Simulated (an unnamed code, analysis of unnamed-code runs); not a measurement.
# V_O (F centre) in Li2O (Fm-3m), charge +1, part 2 of 2

One charge state (+1) of a vacancy in Li2O (Fm-3m), run in a cell of 108 host atoms with 1 O taken out.

unnamed code; plane-wave PAW DFT, LDA; relaxation and single points of a defect supercell at fixed charge in a uniform background.

So far: The structure; Relaxation, LDA.

### Step 3. Levels and charges at this geometry

Level of this step: plane-wave PAW DFT, LDA; single point of a charged defect supercell on the structure relaxed with LDA (unnamed code).

This run also reports how far each state near the gap is spread, and the spin density at the nuclei.

File qp1_M1.point/input.yaml:

```yaml
crystal:
  checkpoint: "../qp1_M1.relax_smeared.run"
  host: checkpoint
total_charge: 1
basis:
  ecutwfc: 420
  xc_grid: 2
hamiltonian:
  xc: lda
kpoints:
  mp_grid: { grid: [1, 1, 1] }
magnetization:
  spin_polarized: true
  initial_magnetization: 1
  spin_locking: { lock_magnetization: hard }
scf:
  occupations: { method: fermi_dirac, width: 0.01 }
  max_iter: 80
output:
  forces: true
  eigenvalues: true
  charged_corrections:
    epsilon: 2.93
    static_epsilon: 6.74
    defect_position: [0.666667, 0.333333, 0.5]
  eigenstates: { localisation: true }
  populations: true
  efg: {}
  band_densities: [{ bands: [v1, v1] }, { bands: [c1, c1] }]
  write_density: true
  write_potential: true
  volumetric_format: npy
checkpoint:
  write: "../qp1_M1.point.run"
  compress: false
  write_wavefunctions: false
  write_every: 100000
```

Run with:

```bash
> dft run input.yaml --threads 4 --pin off --max-ram 7536MiB --backend cpu --events-out ev --progress --plain --runs-dir out
```

Numbers of over 12 decimals in the logs are rounded to 6 here.

What it wrote:

```text
[...]
crystal.checkpoint: the structure is that of <dir>, a `relax` run, at its step 5: its result, under lda at a charge of 1 e; 107 atoms read, 0 with a starting moment; no density is read with it (checkpoint.read); crystal.structure_sha256 for this input is
[...]
Crystal: 107 atoms, lattice volume = 816.799 Å³
Basis set: ecut = 420 eV, 15989 PW (Γ), exchange–correlation on 128×128×180 points (8 copies of the dense FFT grid, shifted against one another)
Bands: 320, of which v1, the nominal top of the filled ones, is band 213 counted from 1 (212 counted from 0)
Symmetry: 1 space group operations
[...]
k-points: 1
[...]
Starting moments: Σ|m| = 1 μB on 107 of 107 sites
[...]
SCF iter   1: F=—  HF=-34076.056130 eV  |F-HF|=—  |Δ(HF+E_count)|=         —  Δρ=2.41e-2 (↑2.20e-2 ↓2.41e-2)  dr2=1.42e1  dr2_m=6.12e-2  M=1.000 μB ∫|m|=1.016 μB  β_m=0.30  ethr=3.10e-3  ⟨swp⟩=5.0  Hψ=2414  notcnv=0  defer=126
[...]
SCF iter  10: F=-34075.028022 eV  HF=-34075.028022 eV  |F-HF|=3.49e-10  |Δ(HF+E_count)|=   5.45e-8  Δρ=3.96e-7 (↑3.80e-7 ↓3.96e-7)  dr2=4.52e-9  dr2_m=2.91e-10  M=1.000 μB ∫|m|=1.013 μB  ethr=2.35e-11  ⟨swp⟩=4.0  Hψ=2465  notcnv=0
SCF 1 converged in 10 iterations: F = -34075.028022 eV  dr2 = 4.52e-9
[...]
SCF converged after 10 iterations
Stability checked in part: among states of this total moment the steps that led to this state did not find it unstable. No probe was made; neither looks for a lower state of another moment (fixed_total_moment; see scf.lower_state_search)
Magnetization: 1.0000 μB (213.0000 up, 212.0000 down)
Absolute magnetization: 1.0141 μB (∫|ρ↑−ρ↓|, with the PAW one-centre terms)
[...]
Per-site moments (μB) at R_I (Å): [(0.000189812, 0.800545), (1.974045606585935e-5, 0.798172), (-9.087620165117534e-6, 0.792934), [... 104 left out ...]
Free energy (F): -34075.028022 eV
[...]
Internal energy: -34075.028022 eV  (E = F + TS)
E sigma→0 (E₀):  -34075.028022 eV
Fermi energy:    5.505034 (↑ 6.780338, ↓ 4.547113) eV
[...]
--- Forces (eV/Å), atoms counted from 1 ---
  atom   1  Li     0.00375533    -0.00068701    -0.00407218
  atom   2  Li    -0.00082736    -0.00095114     0.00236362
  [... 15 atoms left out ...]
  atom  18  O      0.00107157     0.00142938    -0.00025930
  [... 21 atoms left out ...]
  atom  40  Li     0.00038873     0.00374498    -0.00470943
  [... 2 atoms left out ...]
  atom  43  Li     0.00443627    -0.00052941    -0.00342500
  [... 8 atoms left out ...]
  atom  52  Li     0.00140363     0.00325679    -0.00463890
  [... 3 atoms left out ...]
  atom  56  Li    -0.00185422    -0.00439776     0.00413843
  [... 19 atoms left out ...]
  atom  76  Li     0.00068624     0.00092931    -0.00208885
  [... 3 atoms left out ...]
  atom  80  Li    -0.00276435    -0.00149472     0.00337732
  [... 3 atoms left out ...]
  atom  84  O     -0.00088820    -0.00112042     0.00023957
  [... 4 atoms left out ...]
  atom  89  Li    -0.00045316    -0.00147432     0.00408312
  [... 2 atoms left out ...]
  atom  92  Li    -0.00159773    -0.00116724     0.00589446
  [... 15 atoms left out ...]
  max |Σ_I F_I| component: 4.14e-6 eV/Å
--- PAW observables at the nuclei: V_zz in 10²¹ V/m², potentials from the cell's mean, atoms counted from 1 ---
  [... 34 lines on atoms farther from the defect left out ...]
  atom  18  O  V_zz =    +0.210444   η = 0.3403   by run symmetry: allowed
            electrostatic potential = -619.340760 V   contact ρ = 2122.454552 e/Å³   contact ρ_s (e/Å³): all electrons +0.037710, valence +0.051223
  [... 42 lines on atoms farther from the defect left out ...]
  atom  40  Li V_zz =    +0.337803   η = 0.0147   by run symmetry: allowed
[...]
atom  43  Li V_zz =    +0.340881   η = 0.0035   by run symmetry: allowed
[...]
atom  52  Li V_zz =    +0.339262   η = 0.0080   by run symmetry: allowed
[...]
atom  56  Li V_zz =    +0.338642   η = 0.0070   by run symmetry: allowed
[...]
atom  76  Li V_zz =    +0.338690   η = 0.0082   by run symmetry: allowed
[...]
atom  80  Li V_zz =    +0.338805   η = 0.0086   by run symmetry: allowed
[...]
atom  84  O  V_zz =    +0.210391   η = 0.3072   by run symmetry: allowed
[...]
atom  89  Li V_zz =    +0.340955   η = 0.0007   by run symmetry: allowed
[...]
atom  92  Li V_zz =    +0.337605   η = 0.0142   by run symmetry: allowed
[...]
--- Charged-cell corrections in eV (Makov–Payne, q = +1.000 e, ε = 2.930 of the electrons, 6.740 with the ions) ---
[...]
E_corr1          = +0.747174  (monopole, q²α_M/2εL)
  F Makov-Payne    = n/a  (the rows are of the electrons' constant alone; dft place-levels tells what screens the charge)
[...]
--- Band table (eV) ---
[...]
--- Löwdin populations: 107 sites ---
  site symbol       q [e]    m [muB]
     0     Li      2.2767    -0.0000
     1     Li      2.2756     0.0001
  [... 15 atoms left out ...]
    17      O      7.2769     0.0144
  [... 21 atoms left out ...]
    39     Li      2.3263     0.0786
  [... 2 atoms left out ...]
    42     Li      2.3154     0.0675
  [... 8 atoms left out ...]
    51     Li      2.3253     0.0770
  [... 3 atoms left out ...]
    55     Li      2.3255     0.0773
  [... 19 atoms left out ...]
    75     Li      2.3255     0.0772
  [... 3 atoms left out ...]
    79     Li      2.3254     0.0772
  [... 3 atoms left out ...]
    83      O      7.2770     0.0144
  [... 4 atoms left out ...]
    88     Li      2.3154     0.0675
  [... 2 atoms left out ...]
    91     Li      2.3264     0.0787
  [... 15 atoms left out ...]
  spilling = 0.014163 (of n_electrons = 425.000000)
--- Band densities, each state counted as filled ---
  window                                       electrons  max residual (eV)  cut levels
  bands: [v1, v1]                    1.000000 + 1.000000             4.0e-5           0
  bands: [c1, c1]                    1.000000 + 1.000000             4.7e-5           0
```

Run time: 17 s. Hardware: 4 threads of Intel Xeon 6975P-C (Granite Rapids), shared host; peak memory 1.7 GiB.

States next to the filling edge at the first k-point, on the run's own zero (eigenstates.tsv). The participation number counts the atoms that a state is spread over, of 107; bands count from 0.

```
spin  band  energy (eV)  occupation  participation  largest share on  share
down   206        2.786        1.00           29.0               O87   0.09
down   207        2.798        1.00           23.5               O36   0.07
down   208        2.799        1.00           23.8               O54   0.06
down   209        3.052        1.00           40.1                O3   0.04
down   210        3.069        1.00           32.8                O3   0.05
down   211        3.070        1.00           32.8                O3   0.05
down   212        6.017        0.00           12.9              Li40   0.10
down   213        8.791        0.00           69.9              Li43   0.04
down   214        8.911        0.00           87.9              Li43   0.03
down   215        8.963        0.00           96.1              Li41   0.02
down   216        9.060        0.00           86.1              Li56   0.02
  up   207        2.794        1.00           23.4               O36   0.07
  up   208        2.795        1.00           23.7               O54   0.06
  up   209        3.048        1.00           39.7                O3   0.04
  up   210        3.067        1.00           32.3                O3   0.05
  up   211        3.067        1.00           32.3                O3   0.05
  up   212        4.993        1.00           13.1              Li40   0.10
  up   213        8.567        0.00           37.9              Li43   0.08
  up   214        8.779        0.00           49.9              Li40   0.06
  up   215        8.835        0.00           30.3              Li56   0.08
  up   216        8.953        0.00           96.9              Li41   0.01
  up   217        9.078        0.00           87.2              Li94   0.02
```

Under LDA at the zone centre alone, the highest filled state is spin up, spread over 13 of 107 atoms, and the lowest empty one, 1.02 eV above it, is spin down, spread over 13 of 107 atoms.

Valence electrons by atom (Löwdin), nearest atoms first, with the excess over far atoms of the same element, which can also hold differences between inequivalent host sites (the log counts sites from 0):

```
atom  distance from the centre (Å)  electrons  excess
Li89                          2.12      2.315   0.039
Li43                          2.12      2.315   0.039
Li76                          2.12      2.325   0.049
Li80                          2.12      2.325   0.049
Li40                          2.12      2.326   0.050
Li92                          2.12      2.326   0.050
Li56                          2.13      2.326   0.049
Li52                          2.13      2.325   0.049
```

The atoms' spheres hold 0.19 of the 1 μB, none over 0.02 μB.

Isotropic hyperfine couplings from the contact spin densities (Fermi contact term with core polarisation, no dipolar part), the largest:

```
atom  isotope  distance from the centre (Å)  contact spin density (e/Å³)  A (MHz)
Li92      7Li                          2.12                       0.0780     20.1
Li40      7Li                          2.12                       0.0778     20.0
Li56      7Li                          2.13                       0.0756     19.5
Li76      7Li                          2.12                       0.0756     19.5
Li80      7Li                          2.12                       0.0756     19.5
Li52      7Li                          2.13                       0.0752     19.4
Li43      7Li                          2.12                       0.0646     16.6
Li89      7Li                          2.12                       0.0645     16.6
 O69      17O                          3.18                       0.0521     -4.7
  O9      17O                          3.17                       0.0521     -4.7
```

Spin density in the ac plane at fractional y = 0.333, through the centre, with atoms of O within 0.45 Å of it.

Values in e/Å³, 13 rows by 16 columns, each cell a mean:
```
0.000 0.000 0.000 0.000 0.000 0.000 0.000 0.000 0.000 0.000 0.000 0.000 0.000 0.000 0.000 0.000
0.000 0.000 0.000 0.001 0.000 0.000 0.000 0.000 0.000 0.000 0.001 0.000 0.000 0.000 0.000 0.000
0.000 0.000 0.000 0.001 0.006 0.003 0.000 0.000 0.000 0.000 0.005 0.003 0.000 0.000 0.000 0.000
0.000 0.000 0.000 0.000 0.001 0.009 0.008 0.000 0.001 0.001 0.010 0.006 0.000 0.000 0.000 0.000
0.000 0.000 0.000 0.000 0.000 0.000 0.001 0.006 0.014 0.018 0.013 0.005 0.001 0.000 0.000 0.000
0.000 0.001 0.001 0.001 0.000 0.001 0.001 0.012 0.035 0.051 0.053 0.040 0.018 0.003 0.000 0.001
0.004 0.002 0.002 0.002 0.003 0.006 0.005 0.005 0.025 0.051 0.067 0.066 0.047 0.020 0.003 0.008
0.000 0.000 0.000 0.000 0.000 0.000 0.000 0.000 0.004 0.018 0.037 0.047 0.043 0.025 0.007 0.000
0.000 0.000 0.000 0.000 0.000 0.000 0.000 0.000 0.000 0.001 0.004 0.009 0.012 0.008 0.002 0.001
0.007 0.001 0.000 0.000 0.000 0.000 0.000 0.000 0.000 0.000 0.012 0.006 0.000 0.000 0.001 0.012
0.004 0.003 0.001 0.000 0.000 0.000 0.000 0.000 0.000 0.001 0.003 0.003 0.000 0.000 0.000 0.000
0.000 0.000 0.000 0.000 0.000 0.000 0.000 0.000 0.000 0.000 0.000 0.000 0.000 0.000 0.000 0.000
0.000 0.000 0.000 0.000 0.000 0.000 0.000 0.000 0.000 0.000 0.000 0.000 0.000 0.000 0.000 0.000
```
Columns run along a (9.5 Å), rows up along c (12.7 Å). Atoms in or near the plane, at fractional coordinates: O at (0.00, 0.00), O at (0.00, 0.25), O at (0.00, 0.50), O at (0.00, 0.75), O at (0.33, 0.00), O at (0.33, 0.25), O at (0.33, 0.50), O at (0.33, 0.75), O at (0.67, 0.00), O at (0.67, 0.25), O at (0.67, 0.75).

Electrostatic potential energy in the ac plane at fractional y = 0.333, through the centre, with atoms of O within 0.45 Å of it. With pseudopotentials it is smooth inside the atoms' cores, unlike the true potential.

Ten even steps from '_' (-37 eV) to '@' (7 eV), each cell a mean:
```
__..**@@@@@@@@%%==__..**@@@@@@@@%%==__..**@@@@@@@@%%==
%%%%@@@@@@####@@@@%%%%@@@@@@####@@@@%%%%@@@@@@####@@@@
@@@@@@@@@@%%%%%%@@@@@@@@@@@@%%%%%%@@@@@@@@@@@@%%%%%%@@
@@@@%%##@@@@@@@@@@@@@@%%%%@@@@@@@@@@@@@@%%##@@@@@@@@@@
##@@@@%%%%@@@@**++##@@@@%%%%@@@@**++##@@@@%%%%@@@@**==
__--@@@@@@@@@@==____--%%@@@@@@@@==____--@@@@@@@@@@==__
__..**@@@@@@@@%%==__..**@@@@%%@@%%==__..**@@@@@@@@%%==
%%%%@@@@@@%%%%@@@@%%##@@@@@@%%%%@@@@%%##@@@@@@%%%%@@@@
@@@@@@@@@@@@%%%%@@@@@@@@@@@@@@%%@@@@@@@@@@@@@@@@%%%%@@
@@@@%%##@@@@@@@@@@@@%%%%%%@@@@@@@@@@@@@@%%%%%%@@@@@@@@
##@@@@%%%%@@@@**==##@@@@%%@@@@@@@@@@@@@@@@%%@@@@@@**==
__--@@@@@@@@@@==____--%%@@@@@@@@@@@@@@@@@@@@@@@@@@==__
__..**@@@@@@@@%%==__..**@@@@@@@@@@@@@@@@@@@@@@@@@@%%==
%%%%@@@@@@%%##@@@@%%%%@@@@@@%%%%@@@@@@@@@@@@@@%%%%@@@@
@@@@@@@@@@%%%%%%@@@@@@@@@@@@%%%%@@@@@@@@@@@@@@@@%%%%@@
@@@@%%%%@@@@@@@@@@@@@@%%%%@@@@@@@@@@@@@@%%%%@@@@@@@@@@
##@@@@%%%%@@@@**==##@@@@%%%%@@@@**==##@@@@%%%%@@@@**==
__--@@@@@@@@@@==____--@@@@@@@@@@==____--%%@@@@@@@@==__
__..**@@@@@@@@%%==__..**@@@@@@@@%%==__..**@@@@@@@@%%==
%%%%@@@@@@####@@@@%%%%@@@@@@####@@@@%%%%@@@@@@%%%%@@@@
@@@@@@@@@@%%%%%%@@@@@@@@@@@@%%%%%%@@@@@@@@@@@@@@%%%%@@
@@@@%%##@@@@@@@@@@@@@@%%##@@@@@@@@@@@@@@%%##@@@@@@@@@@
##@@@@%%%%@@@@**==##@@@@%%%%@@@@**==##@@@@%%%%@@@@**==
__--@@@@@@@@@@==____--@@@@@@@@@@==____--@@@@@@@@@@==__
```
Columns run along a (9.5 Å; values clipped at the 3rd and 97th percentile), rows up along c (12.7 Å). Atoms in or near the plane, at fractional coordinates: O at (0.00, 0.00), O at (0.00, 0.25), O at (0.00, 0.50), O at (0.00, 0.75), O at (0.33, 0.00), O at (0.33, 0.25), O at (0.33, 0.50), O at (0.33, 0.75), O at (0.67, 0.00), O at (0.67, 0.25), O at (0.67, 0.75).

Valence density in the ac plane at fractional y = 0.333, through the centre, with atoms of O within 0.45 Å of it. It is the smooth field of the valence electrons, not physical close to the nuclei.

Values in e/Å³, 13 rows by 16 columns, each cell a mean:
```
3.0 1.1 0.2 0.1 0.6 2.7 1.9 0.3 0.1 0.3 2.0 2.7 0.6 0.1 0.2 1.2
0.2 0.2 0.1 0.1 0.2 0.1 0.2 0.1 0.1 0.2 0.1 0.2 0.2 0.1 0.2 0.2
1.8 0.3 0.1 0.3 1.8 2.4 0.5 0.1 0.2 1.1 2.7 1.0 0.2 0.1 0.6 2.5
4.4 1.2 0.2 0.2 1.2 4.4 2.3 0.3 0.1 0.6 3.5 3.5 0.6 0.1 0.3 2.3
0.3 0.3 0.1 0.1 0.1 0.2 0.3 0.2 0.1 0.1 0.2 0.3 0.2 0.1 0.1 0.1
0.8 0.2 0.1 0.3 1.1 1.1 0.3 0.1 0.1 0.1 0.1 0.1 0.1 0.1 0.5 1.4
5.0 1.1 0.1 0.2 1.8 5.4 2.2 0.3 0.1 0.1 0.1 0.1 0.1 0.1 0.4 3.3
0.7 0.5 0.2 0.1 0.2 0.5 0.7 0.2 0.1 0.1 0.1 0.1 0.1 0.1 0.1 0.2
0.3 0.1 0.1 0.2 0.6 0.4 0.2 0.1 0.2 0.5 0.6 0.2 0.1 0.1 0.3 0.6
4.5 0.8 0.1 0.3 2.3 5.3 1.7 0.2 0.2 1.1 5.0 3.1 0.4 0.1 0.6 3.8
1.6 0.8 0.2 0.1 0.3 1.3 1.2 0.3 0.1 0.2 0.9 1.5 0.5 0.1 0.1 0.5
0.2 0.1 0.1 0.2 0.3 0.2 0.1 0.1 0.1 0.3 0.2 0.1 0.1 0.1 0.2 0.3
3.2 0.5 0.1 0.3 2.3 4.1 1.0 0.2 0.2 1.2 4.2 2.0 0.2 0.1 0.6 3.5
```
Columns run along a (9.5 Å), rows up along c (12.7 Å). Atoms in or near the plane, at fractional coordinates: O at (0.00, 0.00), O at (0.00, 0.25), O at (0.00, 0.50), O at (0.00, 0.75), O at (0.33, 0.00), O at (0.33, 0.25), O at (0.33, 0.50), O at (0.33, 0.75), O at (0.67, 0.00), O at (0.67, 0.25), O at (0.67, 0.75).

From the caveats of place-levels on the LDA run of this state at the zone centre alone, each cut to its opening words:

- charge +1 (1 μB): its only k-point is the zone centre, where a defect's energies can be off by tenths of an eV or more
- charge +1 (1 μB): its displacements don't fall off away from the defect: farther atoms stand 0.018 Å off the host's places

### Step 4. Summary of results

| Item | Value |
| --- | --- |
| charge | +1 |
| total moment | 1.00 μB, locked in the input |
| energy gained in the first finished relaxation of this state as set up | 2.13 eV, from the randomly displaced start |
| largest displacement from the ideal sites | 0.18 Å |
| atoms nearest to the centre | Li 2.12, Li 2.12, Li 2.12, Li 2.12, Li 2.12, Li 2.12, Li 2.13, Li 2.13 Å |
| correction by place-levels, image charge and alignment (LDA) | 0.22 eV |
| highest filled state at the first k-point | spin up, spread over 13 of 107 atoms |
| lowest empty state at the first k-point | 1.02 eV above it, spin down, spread over 13 of 107 atoms |
| largest contact hyperfine coupling | 20 MHz (7Li, Li92) |

At charge +1 the cell relaxes by 2.13 eV from its start (a figure that depends in part on that start) in its first finished relaxation; after the last one (LDA) atoms stand up to 0.18 Å from the ideal sites; at the first k-point the highest filled state is spread over 13 of 107 atoms and the lowest empty one lies 1.02 eV above it. place-levels (LDA) holds charge +1 at 1 μB, and puts (+1/0) at 2.51 eV above the valence top, with a gap of 4.96 eV. The energy fell by 2.133 eV from the randomly displaced start; against the sites as typed, Li52 ends farthest off, by 0.18 Å, once the mean shift is taken out. Against a neutral run at the same places, place-levels reads the difference in charge as narrow (0.83 Å where it is widest against the cell, wide from 1.35 Å); the carrier so read can be that of either run. Limits: sampling at the zone centre alone can move energies of charged and open-shell states by tenths of an eV or more in cells of this size; LDA makes the gap too small and tends to spread out bound carriers.

[Logs are printed without paths, hosts, clocks, repeated set-up lines and the standing remarks that a program may print on its own settings, such as how far it seeks lower states.]

[Hosts, paths, dates, database ids (printed as entryN), source tags and the programs' standing remarks are cut or masked in the printed files.]

[A defect's name tells the site on which it was built; relaxed atoms can leave that site.]

[For some hosts the program warned that the k-mesh of the response run may be too coarse for force constants and the static dielectric constant; such warnings are not shown here.]
